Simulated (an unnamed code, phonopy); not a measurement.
Entries from a set of simulations; values are calculated unless marked as measured.

```
WC (Qusongite, P-6m2): a volume series of phonon spectra
1.0
     2.89860    0.00000    0.00000
    -1.44930    2.51026    0.00000
     0.00000    0.00000    2.82810
W C
1 1
Direct
  0.00000 0.00000 0.00000
  0.66667 0.33333 0.50000
# method: DFT PBEsol, scalar-relativistic, plane waves, PAW; PAW set soft_1
# program: the unnamed code and phonopy 4.10.0
# settings of one run: cutoff 420 eV, 18×18×16 k-mesh, Methfessel-Paxton occupations, smearing width 0.2 eV, search for lower states off, 3×3×4 q-mesh, PAW set soft 1
# cost: 14 runs, 96 s in all on 1 × NVIDIA GB200 with 18 threads of Arm Neoverse V2, shared host (the runs of this entry)
# notes: The program’s warnings: phonon interpolation lacks quadrupole term. The fit leaves out the electrons’ free energy, which adds to C_P and to the expansion of a metal at high temperature.
# volume expansion coefficient at 300 K: 10.63 1e-6/K
# isothermal bulk modulus at 300 K: 397 GPa
# C_P at 300 K: 17.57 J/mol-atom/K
# Grüneisen parameter at 300 K: 1.504
# mean mode Grüneisen parameter at 300 K: 1.49
```

```
Grüneisen parameters and expansion of ZrB2 (P6/mmm)
1.0
     3.15474    0.00000    0.00000
    -1.57737    2.73208    0.00000
     0.00000    0.00000    3.50743
Zr B
1 2
Direct
  0.00000 0.00000 0.00000
  0.33333 0.66667 0.50000
  0.66667 0.33333 0.50000
# method: DFT PBEsol, scalar-relativistic, plane waves, PAW; PAW set soft_1
# program: the unnamed code and phonopy 4.10.0
# settings of one run: cutoff 420 eV, 15×15×12 k-mesh, Methfessel-Paxton occupations, smearing width 0.2 eV, search for lower states off, 3×3×4 q-mesh, PAW set soft 1
# cost: 14 runs, 55 s in all on 1 × NVIDIA GB200 with 18 threads of Arm Neoverse V2, shared host (the runs of this entry)
# notes: The program’s warnings: phonon interpolation lacks quadrupole term. The fit leaves out the electrons’ free energy, which adds to C_P and to the expansion of a metal at high temperature.
# volume expansion coefficient at 300 K: 14.64 1e-6/K
# isothermal bulk modulus at 300 K: 242.2 GPa
# C_P at 300 K: 16.17 J/mol-atom/K
# Grüneisen parameter at 300 K: 1.351
# mean mode Grüneisen parameter at 300 K: 1.34
```

```
Grüneisen parameters and expansion of WC (Qusongite, P-6m2)
1.0
     2.88393    0.00000    0.00000
    -1.44197    2.49756    0.00000
     0.00000    0.00000    2.81283
W C
1 1
Direct
  0.00000 0.00000 0.00000
  0.66667 0.33333 0.50000
# method: DFT LDA, scalar-relativistic, plane waves, PAW; PAW set soft_1
# program: the unnamed code and phonopy 4.10.0
# settings of one run: cutoff 420 eV, 18×18×16 k-mesh, Methfessel-Paxton occupations, smearing width 0.2 eV, search for lower states off, 3×3×4 q-mesh, PAW set soft 1
# cost: 15 runs, 73 s in all on 1 × NVIDIA GB200 with 18 threads of Arm Neoverse V2, shared host (the runs of this entry)
# notes: The program’s warnings: phonon interpolation lacks quadrupole term. The fit leaves out the electrons’ free energy, which adds to C_P and to the expansion of a metal at high temperature.
# volume expansion coefficient at 300 K: 10.26 1e-6/K
# isothermal bulk modulus at 300 K: 411.6 GPa
# C_P at 300 K: 17.42 J/mol-atom/K
# Grüneisen parameter at 300 K: 1.495
# mean mode Grüneisen parameter at 300 K: 1.48
```

[Logs are printed without paths, hosts, clocks, repeated set-up lines and the standing remarks that a program may print on its own settings, such as how far it seeks lower states.]

[Hosts, paths, dates, database ids (printed as entryN), source tags and the programs' standing remarks are cut or masked in the printed files.]

[A step with changed settings may run another functional than the one named; its input shows which.]
